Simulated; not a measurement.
# Polarisability and absorbance of two-dimensional ZnH2O2 (model structure), part 2 of 2

A sheet has no bulk dielectric constant, so the results for ZnH2O2 (model structure) are given per area. The cell was made here by substitution or stacking, whether or not such a phase is known.

DFT, PBE, plane-wave PAW, default files, scalar-relativistic, independent-particle optical response without local fields.

So far: The structure; Relaxation.

**3. Ground state and bands**

The self-consistent density comes first; it also tells whether there is a gap, which decides the occupations and the need for a Drude term.

This step: DFT, PBE, plane-wave PAW, default files, scalar-relativistic, ground state.

The cell differs from the one that the last finished run ended in (c 31.348 → 18.990 Å).

Contents of input.yaml:

```yaml
crystal:
  lattice:
    - [3.236634531, 0.0002152719, 0.0]
    - [1.6185036964, 2.8029000906, 0.0]
    - [0.0, 0.0, 18.99]
  atoms:
    - { symbol: Zn, position: [0.3333, 0.3333, 0.5] }
    - { symbol: O, position: [2.484e-05, 2.484e-05, 0.5542344244] }
    - { symbol: O, position: [0.66657516, 0.66657516, 0.4457655756] }
    - { symbol: H, position: [0.9996658342, 0.9996658342, 0.6051684385] }
    - { symbol: H, position: [0.6669341658, 0.6669341658, 0.3948315615] }
kpoints:
  mp_grid: { grid: [9, 9, 1] }
  band_path:
    path:
      - [0.0, 0.0, 0.0]
      - [0.33330774, -0.33330774, 0.0]
      - [0.66669226, 0.33330774, 0.0]
      - [0.5, 0.5, 0.0]
      - [0.0, 0.0, 0.0]
    npoints: 15
scf:
  occupations: { method: fermi_dirac, width: 0.05 }
  n_extra_bands: 9
hamiltonian:
  xc: pbe
  pseudopotentials: { kind: paw }
output:
  forces: true
  stress: true
  populations: true
  write_bands: true
  write_density: true
  write_potential: true
  elf: true
  volumetric_format: npy
```

Command:

```console
> dft run input.yaml --threads 4 --pin off --max-ram 8192MiB --backend cpu --events-out ev --progress --plain --runs-dir out
```

Numbers of over 12 decimals in the logs are rounded to 6 here.

What it wrote:

```text
[...]
Crystal: 5 atoms, lattice volume = 172.270 Å³
Basis set: ecut = 420 eV, 3447 PW (Γ), exchange–correlation on 48×48×256 points (8 copies of the dense FFT grid, shifted against one another)
Bands: 22, of which v1, the nominal top of the filled ones, is band 13 counted from 1 (12 counted from 0)
Symmetry: 4 space group operations
[...]
k-points: 25 of 81
[...]
SCF iter   1: F=—  HF=-4486.219549 eV  |F-HF|=—  |Δ(HF+E_count)|=         —  Δρ=1.63e-3  dr2=5.89e-3  ethr=1.77e-3  ⟨swp⟩=6.4  Hψ=2933  notcnv=0  defer=4
[...]
SCF iter   7: F=-4486.219497 eV  HF=-4486.219497 eV  |F-HF|=3.17e-9  |Δ(HF+E_count)|=   1.48e-7  Δρ=4.09e-6  dr2=1.55e-8  ethr=3.85e-10  ⟨swp⟩=14.4  Hψ=4268  notcnv=0
SCF 1 converged in 7 iterations: F = -4486.219497 eV  dr2 = 1.55e-8
[...]
NSCF: frozen V_eff on 61 k-points
SCF converged after 7 iterations
Free energy (F): -4486.219497 eV
[...]
Internal energy: -4486.219497 eV  (E = F + TS)
E sigma→0 (E₀):  -4486.219497 eV
Fermi energy:    -0.778396 eV
[...]
--- Forces (eV/Å), atoms counted from 1 ---
  atom   1  Zn     0.00000000     0.00000000     0.00000000
  atom   2  O     -0.00201527    -0.00116352    -0.01065294
  atom   3  O      0.00201527     0.00116352     0.01065294
  atom   4  H      0.00127775     0.00073771    -0.00733155
  atom   5  H     -0.00127775    -0.00073771     0.00733155
  max |Σ_I F_I| component: 1.73e-18 eV/Å
--- Stress (GPa, compression-positive) ---
       -0.009419       0.001351       0.000888
        0.001351      -0.010978       0.000513
        0.000888       0.000513      -0.046414
  P = ⅓ Tr σ = -0.0223 GPa (-0.223 kbar)
--- Band table (eV; the first three rows and the last of 25) ---
  k-point 0: bands = [... 9 lower, -2.9974, -2.9961, -2.0337, -2.0333, 0.3313, 1.0947, 2.0337, 2.9755, ... 5 higher]
  k-point 1: bands = [... 9 lower, -3.4192, -3.0882, -2.3324, -2.0512, 0.7347, 1.3310, 2.2968, 3.2240, ... 5 higher]
  k-point 2: bands = [... 9 lower, -4.1622, -3.3623, -3.0082, -2.0673, 1.6304, 1.9800, 3.0500, 3.9197, ... 5 higher]
  k-point 24: bands = [... 9 lower, -4.6726, -4.6292, -3.6602, -2.2697, 4.6843, 4.8407, 5.7811, 5.9098, ... 5 higher]
--- Löwdin populations: 5 sites ---
  site symbol       q [e]
     0     Zn     10.5436
     1      O      6.9831
     2      O      6.9831
     3      H      0.6192
     4      H      0.6192
  spilling = 0.009687 (of n_electrons = 26.000000)
```

It took 2 s on 4 threads of Intel Xeon 6975P-C (Granite Rapids), shared host; peak memory 0.55 GiB.

In the SCF lines HF is the Harris–Foulkes energy and dr2 the Hartree energy of the density residual, in eV; the loop may stop once dr2 is under the threshold and the program's other checks hold. Hψ counts applications of the Hamiltonian.

Numbers from this step:

| Property | Result |
| --- | --- |
| free energy | -4486.2195 eV |
| Fermi energy | -0.7784 eV |
| gap by band count | 2.365 eV |
| electrons | 26 |
| symmetry operations | 4 |
| gap on the k-mesh | 2.365 eV |
| gap on the path | 2.365 eV |
| least direct gap on the path | 2.365 eV |

There is a gap, 2.36 eV on the path, so no carriers' term is needed. The cell is left with forces up to 0.01 eV/Å after its relaxation.

Electronic bands along the path, in eV, zero at the Fermi level; v1 is the highest filled band, c1 the lowest empty one:

| point | v4 | v3 | v2 | v1 | c1 | c2 | c3 | c4 |
| --- | --- | --- | --- | --- | --- | --- | --- | --- |
| Γ | -2.22 | -2.22 | -1.25 | -1.25 | 1.11 | 1.87 | 2.81 | 3.75 |
| 0.47 of the way | -3.68 | -3.07 | -1.92 | -1.66 | 2.90 | 3.15 | 4.29 | 5.13 |
| X | -4.53 | -3.39 | -2.40 | -2.40 | 6.55 | 6.55 | 6.92 | 7.79 |
| 0.47 of the way | -3.98 | -3.44 | -3.22 | -1.27 | 5.25 | 5.43 | 6.42 | 6.54 |
| A1 | -4.53 | -3.39 | -2.40 | -2.40 | 6.55 | 6.55 | 6.92 | 7.79 |
| 0.53 of the way | -4.10 | -3.75 | -2.75 | -1.68 | 5.66 | 5.79 | 6.70 | 6.84 |
| Y | -3.98 | -3.33 | -3.32 | -1.26 | 5.24 | 5.42 | 6.40 | 6.53 |
| 0.53 of the way | -3.45 | -2.62 | -2.30 | -1.29 | 2.51 | 2.84 | 3.93 | 4.79 |
| Γ | -2.22 | -2.22 | -1.25 | -1.25 | 1.11 | 1.87 | 2.81 | 3.75 |

Valence density in the ca plane at fractional y = 0.000, with atoms of O and H within 0.2 Å of it. It is the smooth field of the valence electrons, not physical close to the nuclei.

Values in e/Å³, 5 rows by 16 columns, each cell a mean:
```
0.0 0.0 0.0 0.0 0.0 0.0 0.0 0.1 1.8 1.7 0.1 0.0 0.0 0.0 0.0 0.0
0.0 0.0 0.0 0.0 0.0 0.0 0.1 0.2 0.3 0.2 0.0 0.0 0.0 0.0 0.0 0.0
0.0 0.0 0.0 0.0 0.0 0.0 0.1 0.4 0.2 0.0 0.0 0.0 0.0 0.0 0.0 0.0
0.0 0.0 0.0 0.0 0.0 0.0 0.1 0.2 0.5 0.3 0.0 0.0 0.0 0.0 0.0 0.0
0.0 0.0 0.0 0.0 0.0 0.0 0.0 0.1 2.6 2.5 0.1 0.0 0.0 0.0 0.0 0.0
```
Atoms in or near the plane, at fractional coordinates: O at (0.55, 0.00), H at (0.61, 0.00).

Electrostatic potential energy in the ca plane at fractional y = 0.000, with atoms of O and H within 0.2 Å of it. With pseudopotentials it is smooth inside the atoms' cores, unlike the true potential.

Ten even steps from '0' (-16 eV) to '9' (3 eV), each cell a mean:
```
99999999999999999999998100027899999999999999
99999999999999999999988646888999999999999999
99999999999999999999876899999999999999999999
99999999999999999998754799999999999999999999
99999999999999999999865799999999999999999999
99999999999999999999987889989999999999999999
99999999999999999999998302468899999999999999
99999999999999999999998000017899999999999999
```
Atoms in or near the plane, at fractional coordinates: O at (0.55, 0.00), H at (0.61, 0.00).

**4. Spectrum**

The spectrum is a sum over vertical transitions between filled and empty bands at the fixed density, so many empty bands are needed.

This step: DFT, PBE, plane-wave PAW, default files, scalar-relativistic, independent-particle optical response without local fields.

input.yaml, the sections that differ from step 3:

```yaml
kpoints:
  mp_grid: { grid: [9, 9, 1] }
scf:
  occupations: { method: fixed }
output:
  optics:
    e_range: [0, 12]
    de: 0.05
    sigma: 0.05
    nscf_kmesh: { grid: [14, 14, 1] }
    bands: { spectra_wanted_up_to: 12 }
# crystal, hamiltonian: as in step 3
```

What it wrote:

```text
[...]
Crystal: 5 atoms, lattice volume = 172.270 Å³
Basis set: ecut = 420 eV, 3447 PW (Γ)
Bands: 18, of which v1, the nominal top of the filled ones, is band 13 counted from 1 (12 counted from 0)
Symmetry: 4 space group operations
[...]
k-points: 25 of 81
[...]
SCF iter   1: F=—  HF=-4486.219587 eV  |F-HF|=—  |Δ(HF+E_count)|=         —  Δρ=1.63e-3  dr2=5.88e-3  ethr=1.77e-3  ⟨swp⟩=4.6  Hψ=1963  notcnv=0  defer=72
[...]
SCF iter  10: F=-4486.219508 eV  HF=-4486.219508 eV  |F-HF|=1.09e-11  |Δ(HF+E_count)|=  1.00e-11  Δρ=1.82e-8  dr2=2.51e-13  ethr=1.00e-12  ⟨swp⟩=9.6  Hψ=2125  notcnv=0
SCF 1 converged in 10 iterations: F = -4486.219508 eV  dr2 = 2.51e-13
[...]
output.optics: what the bands over the 38 summed would add to eps1, eps2 and the energy-loss function is held between a lower and an upper bound (10 Lanczos steps). eps1, eps2 and their loss function (loss_summed_bands) are given on every row as the summed bands alone make them. Along an axis, on a row where the two bounds hold the loss function to about 1 % of the greater of itself and 0.5 % of |1/eps|, its cell (loss_completed) is given, with the completed eps1 and eps2 that it is formed of (a cell that is left empty reads nan in the table and null in the record). The two bounds hold it so along every axis on all 241 rows up to 12.000 eV. [rest of the remark cut]
SCF converged after 10 iterations
Free energy (F): -4486.219508 eV
[...]
Internal energy: -4486.219508 eV  (E = F + TS)
E sigma→0 (E₀):  -4486.219508 eV
Fermi energy:    -2.033283 eV
[...]
--- Band table (eV; the first three rows and the last of 25) ---
  k-point 0: bands = [... 9 lower, -2.9974, -2.9960, -2.0337, -2.0333, 0.3316, 1.0961, 2.0358, 2.9820, ... 1 higher]
  k-point 1: bands = [... 9 lower, -3.4191, -3.0882, -2.3324, -2.0512, 0.7352, 1.3324, 2.2985, 3.2305, ... 1 higher]
  k-point 2: bands = [... 9 lower, -4.1622, -3.3623, -3.0082, -2.0673, 1.6311, 1.9813, 3.0512, 3.9263, ... 1 higher]
  k-point 24: bands = [... 9 lower, -4.6726, -4.6292, -3.6602, -2.2697, 4.6852, 4.8413, 5.7815, 5.9097, ... 1 higher]
```

Wall time 12 s (4 threads); peak memory 1 GiB.

This step gave:

| Item | Value |
| --- | --- |
| static polarisability along x | 0.9409 Å |
| onset (0.5 % absorbance, or the direct gap if higher) | 3.114 eV |
| strongest absorbance peak | 9.242 eV |
| peak absorbance | 6.505 % |
| least direct gap on the mesh | 2.365 eV |
| bands summed | 38 |
| spectra valid up to | 16.33 eV |
| program's estimate of the k-sum error in Im epsilon | 0.24 % |
| electrons in the f-sum | 7.477 |

The absorbance of the free sheet, E ∥ x or y by photon energy; read off at these points:

| photon energy (eV) | absorbance of the free sheet, E ∥ x or y (%) |
| --- | --- |
| 2.250 | 0 |
| 2.500 | 0.0828 |
| 2.750 | 0.186 |
| 3.000 | 0.264 |
| 3.250 | 0.875 |
| 3.400 | 2.29 |
| 3.500 | 2.17 |
| 3.750 | 1.83 |
| 4.000 | 1.54 |
| 4.250 | 1.34 |
| 4.500 | 1.19 |
| 4.750 | 1.06 |
| 5.000 | 1.18 |
| 5.250 | 1.60 |
| 5.500 | 1.48 |
| 5.750 | 1.40 |
| 6.000 | 1.40 |
| 6.250 | 2.42 |
| 6.500 | 2.81 |
| 6.750 | 2.20 |
| 7.000 | 3.29 |
| 7.250 | 3.10 |
| 7.500 | 3.07 |
| 7.750 | 3.08 |
| 8.000 | 3.65 |
| 8.250 | 4.08 |
| 8.500 | 5.62 |
| 8.750 | 5.31 |
| 9.000 | 5.83 |
| 9.250 | 6.50 |
| 9.500 | 6.03 |
| 9.750 | 5.38 |
| 10.000 | 5.49 |
| 10.250 | 5.78 |
| 10.500 | 4.85 |
| 10.750 | 5.54 |
| 10.850 | 6.45 |
| 11.000 | 5.99 |
| 11.250 | 5.16 |
| 11.500 | 5.29 |
| 11.550 | 5.72 |
| 11.750 | 4.78 |
| 12.000 | 4.90 |

The Im polarisability per area, E ∥ x or y by photon energy; read off at these points:

| photon energy (eV) | Im polarisability per area, E ∥ x or y (Å) |
| --- | --- |
| 2.250 | 3.2e-6 |
| 2.500 | 0.0520 |
| 2.750 | 0.106 |
| 3.000 | 0.139 |
| 3.250 | 0.426 |
| 3.400 | 1.08 |
| 3.500 | 0.996 |
| 3.750 | 0.781 |
| 4.000 | 0.614 |
| 4.250 | 0.503 |
| 4.500 | 0.419 |
| 4.750 | 0.354 |
| 5.000 | 0.375 |
| 5.250 | 0.488 |
| 5.500 | 0.428 |
| 5.750 | 0.389 |
| 6.000 | 0.372 |
| 6.250 | 0.624 |
| 6.500 | 0.700 |
| 6.750 | 0.523 |
| 6.950 | 0.775 |
| 7.000 | 0.763 |
| 7.250 | 0.694 |
| 7.500 | 0.663 |
| 7.750 | 0.643 |
| 8.000 | 0.744 |
| 8.250 | 0.811 |
| 8.500 | 1.10 |
| 8.750 | 1.01 |
| 9.000 | 1.08 |
| 9.250 | 1.18 |
| 9.500 | 1.06 |
| 9.750 | 0.917 |
| 10.000 | 0.912 |
| 10.250 | 0.940 |
| 10.500 | 0.763 |
| 10.750 | 0.858 |
| 10.850 | 1.000 |
| 11.000 | 0.910 |
| 11.250 | 0.760 |
| 11.500 | 0.763 |
| 11.750 | 0.671 |
| 12.000 | 0.674 |

The Re polarisability per area, E ∥ x or y by photon energy:

| photon energy (eV) | Re polarisability per area, E ∥ x or y (Å) |
| --- | --- |
| 0.0 | 0.941 |
| 0.5 | 0.947 |
| 1.0 | 0.965 |
| 1.5 | 1.00 |
| 2.0 | 1.07 |
| 2.5 | 1.22 |
| 3.0 | 1.40 |
| 3.5 | 1.09 |
| 4.0 | 0.728 |
| 4.5 | 0.737 |
| 5.0 | 0.999 |
| 5.5 | 0.818 |
| 6.0 | 0.999 |
| 6.5 | 0.867 |
| 7.0 | 0.876 |
| 7.5 | 0.810 |
| 8.0 | 0.944 |
| 8.5 | 0.837 |
| 9.0 | 0.666 |
| 9.5 | 0.226 |
| 10.0 | 0.353 |
| 10.5 | 0.229 |
| 11.0 | 0.186 |
| 11.5 | 0.220 |
| 12.0 | 0.313 |

The most distinct maxima of the absorbance of the free sheet, E ∥ x or y lie at 3.40, 9.25 and 10.85 eV, the highest at 9.25 eV. 

**5. Static response with local fields**

A static field by perturbation theory: the induced potential is included, and the Born charges come with it.

This step: DFT, PBE, plane-wave PAW, default files, scalar-relativistic, static field response by perturbation theory with local fields.

input.yaml, the sections that differ from step 4:

```yaml
crystal:
  lattice:
    - [3.236634531, 0.0002152719, 0.0]
    - [1.6185036964, 2.8029000906, 0.0]
    - [0.0, 0.0, 18.99]
  atoms:
    - { symbol: Zn, position: [0.3333, 0.3333, 0.5] }
    - { symbol: O, position: [2.484e-05, 2.484e-05, 0.5542344244] }
    - { symbol: O, position: [0.66657516, 0.66657516, 0.4457655756] }
    - { symbol: H, position: [0.9996658342, 0.9996658342, 0.6051684385] }
    - { symbol: H, position: [0.6669341658, 0.6669341658, 0.3948315615] }
  periodic: [true, true, false]
dielectric: {}
# kpoints, scf, hamiltonian: as in step 4
# output: removed
```

What it wrote:

```text
[...]
Warning: crystal.symmetry: narrowed to the stabiliser of the run's FFT grids — unitary ops 4 → 2. A dielectric: run reduces its k-points by its symmetry operations and, unless it solves one direction alone, fills in the field directions that it does not solve by them, which is exact only for operations that map its FFT grids onto themselves: under any other, a row that it fills in would bear another direction's share of the grids' error, or an atom's Born charges a like atom's. Excluded: 2 operations. The run can therefore solve more perturbations, solve them on more k-points, or both, and cost more. [rest of the remark cut]
[...]
Crystal: 5 atoms, lattice volume = 288.374 Å³
Basis set: ecut = 420 eV, 5711 PW (Γ), exchange–correlation on 48×48×432 points (8 copies of the dense FFT grid, shifted against one another)
Bands: 18, of which v1, the nominal top of the filled ones, is band 13 counted from 1 (12 counted from 0)
Symmetry: 4 space group operations
k-points: 41 of 81 (irreducible under 1 space group operation, time reversal used)
[...]
SCF iter   1: F=—  HF=-4486.219595 eV  |F-HF|=—  |Δ(HF+E_count)|=         —  Δρ=1.27e-3  dr2=5.96e-3  ethr=1.77e-3  ⟨swp⟩=5.2  Hψ=3334  notcnv=0  defer=123
[...]
SCF iter   9: F=-4486.219338 eV  HF=-4486.219338 eV  |F-HF|=7.19e-11  |Δ(HF+E_count)|=   1.38e-8  Δρ=6.64e-8  dr2=1.03e-11  ethr=1.00e-12  ⟨swp⟩=12.1  Hψ=4440  notcnv=0
SCF 1 converged in 9 iterations: F = -4486.219338 eV  dr2 = 1.03e-11
[...]
DFPT response loops at Γ: preconditioner auto → none (the input reference at scf.mixing.eps_inf says where Resta's filter doesn't serve); β = 0.50; Broyden in place of MSR1
── the response to a field inside a basis, on 10×10×1 k-points: an SCF that follows is theirs, and a resumed run solves both again ──
Bands: 14, of which v1, the nominal top of the filled ones, is band 13 counted from 1 (12 counted from 0)
k-points: 30 of 100 (irreducible under 2 space group operations, time reversal used)
[...]
Eigensolver: Dense (30 Hₖ)
SCF iter   1: F=—  HF=-4486.222389 eV  |F-HF|=—  |Δ(HF+E_count)|=         —  Δρ=2.01e-4  dr2=2.84e-5  ethr=1.00e-1
[...]
SCF iter   4: F=-4486.222394 eV  HF=-4486.222394 eV  |F-HF|=1.96e-8  |Δ(HF+E_count)|=   1.83e-6  Δρ=3.32e-6  dr2=1.33e-8  ethr=1.55e-8
SCF 1 converged in 4 iterations: F = -4486.222394 eV  dr2 = 1.33e-8
[...]
SCF converged after 9 iterations
Free energy (F): -4486.219338 eV
[...]
Internal energy: -4486.219338 eV  (E = F + TS)
E sigma→0 (E₀):  -4486.219338 eV
Fermi energy:    -4.009408 eV
[...]
--- Band table (eV; the first three rows and the last of 41) ---
  k-point 0: bands = [... 9 lower, -4.9736, -4.9722, -4.0098, -4.0094, -1.6438 (-1.6438°), -0.8882 (-0.8882°), 0.1341, 0.2653, ... 1 higher]
  k-point 1: bands = [... 9 lower, -5.3954, -5.0645, -4.3087, -4.0275, -1.2398 (-1.2398°), -0.6520 (-0.6521°), 0.3918, 0.5029, ... 1 higher]
  k-point 2: bands = [... 9 lower, -6.1385, -5.3386, -4.9845, -4.0436, -0.3430 (-0.3430°), -0.0018 (-0.0018°), 1.1333, 1.2063, ... 1 higher]
  k-point 40: bands = [... 9 lower, -6.6485, -6.6100, -5.6341, -4.2462, 2.7113, 2.8614, 3.8136 (3.8136°), 3.9332, ... 1 higher]
  ° read free of the cell's end (the report's vacuum.weakly_bound_levels)
--- Dielectric response (ions clamped): 3 representative field directions + reference, inside a basis on a mesh of 100 k-points (Σ response iterations 18) ---
  ε∞ (high-frequency dielectric tensor):
        1.366983     0.000011     0.000021
        0.000011     1.366970     0.000012
        0.000021     0.000012     1.112777
  α∞ (the layer's polarisability for a field applied outside it; Å, Gaussian; ε∞ is over the cell's 31.789 Å):
        0.928340     0.000028     0.000053
        0.000028     0.928308     0.000031
        0.000053     0.000031     0.285287
  Born effective charges Z* (e; rows j = field, columns β = displacement):
    site 0:
         2.44439    0.00022   -0.00078
         0.00022    2.44414   -0.00045
         0.00007    0.00004    0.59136
    site 1:
        -1.49461    0.00013   -0.00023
         0.00013   -1.49476   -0.00013
        -0.00040   -0.00023   -0.32138
    site 2:
        -1.49461    0.00013   -0.00023
         0.00013   -1.49476   -0.00013
        -0.00040   -0.00023   -0.32138
    site 3:
         0.27241   -0.00024    0.00062
        -0.00024    0.27269    0.00036
         0.00036    0.00021    0.02570
    site 4:
         0.27241   -0.00024    0.00062
        -0.00024    0.27269    0.00036
         0.00036    0.00021    0.02570
  Z* charge neutrality: 2.930e-3 e pre-enforcement
  solved inside a basis spanned on kpoints, on 10×10×1 k-points, its susceptibility summed on 14×14×1: ε∞ is read to err by 2.1e-3, Z* by 1.4e-2 e (field_mesh: kpoints solves on kpoints); Z* is corrected for what the basis lacks
```

It took 22 s on 4 threads; peak memory 1.3 GiB; 79 s of CPU time.

Read-outs, printed or worked out from the files:

```
static polarisability along x : 0.9283 Å
```

Polarisability per area with local fields (Å):

```
0.9283 0.0000 0.0001
0.0000 0.9283 0.0000
0.0001 0.0000 0.2853
```

Diagonal elements. Born, by row:

| atom | Z*xx (e) | Z*yy (e) | Z*zz (e) |
| --- | --- | --- | --- |
| Zn1 | 2.444 | 2.444 | 0.591 |
| O2 | -1.495 | -1.495 | -0.321 |
| O3 | -1.495 | -1.495 | -0.321 |
| H4 | 0.272 | 0.273 | 0.026 |
| H5 | 0.272 | 0.273 | 0.026 |

The principal values of the polarisability per area with local fields are 0.2853, 0.9283 and 0.9283 Å.

**6. Results**

| Item | Value |
| --- | --- |
| gap on the path | 2.36 eV |
| least direct gap on the path | 2.36 eV |
| static polarisability along x | 0.941 Å |
| onset (0.5 % absorbance, or the direct gap if higher) | 3.11 eV |
| strongest absorbance peak | 9.24 eV |
| peak absorbance | 6.50 % |
| static polarisability along x (static response with local fields) | 0.928 Å |

What this shows: At this level (PBE, independent particles) the ZnH2O2 sheet has a static in-plane polarisability of 0.94 Å (0.93 Å with local fields) and absorbs 0.0 % of green light at normal incidence. The gap on the path is direct, 2.36 eV. The absorbance passes 0.5 % only at 3.11 eV, 0.75 eV above the least direct gap: the lowest transitions are weak or forbidden for this polarisation, or few states take part. In the base run the highest peak of the absorbance is 6.5 % of normally incident light, at 9.24 eV (E ∥ x, up to 12 eV). With local fields and the functional's kernel the static response is 0.928 against 0.941 for independent particles (-1 %). In the base spectrum excitons and phonon-assisted transitions are missing, and so are local fields; PBE gaps are as a rule too small, which pulls the onset down and the polarisability up. In the base run ε includes the program's bounded estimate of what the bands above those summed add. In the base run the cell is 19.0 Å high, and the in-plane polarisability is (ε − 1) times that height over 4π; a run in another cell uses its own height.

[Logs are printed without paths, hosts, clocks, repeated set-up lines and the standing remarks that a program may print on its own settings, such as how far it seeks lower states.]

[Hosts, paths, dates, database ids (printed as entryN), source tags and the programs' standing remarks are cut or masked in the printed files.]
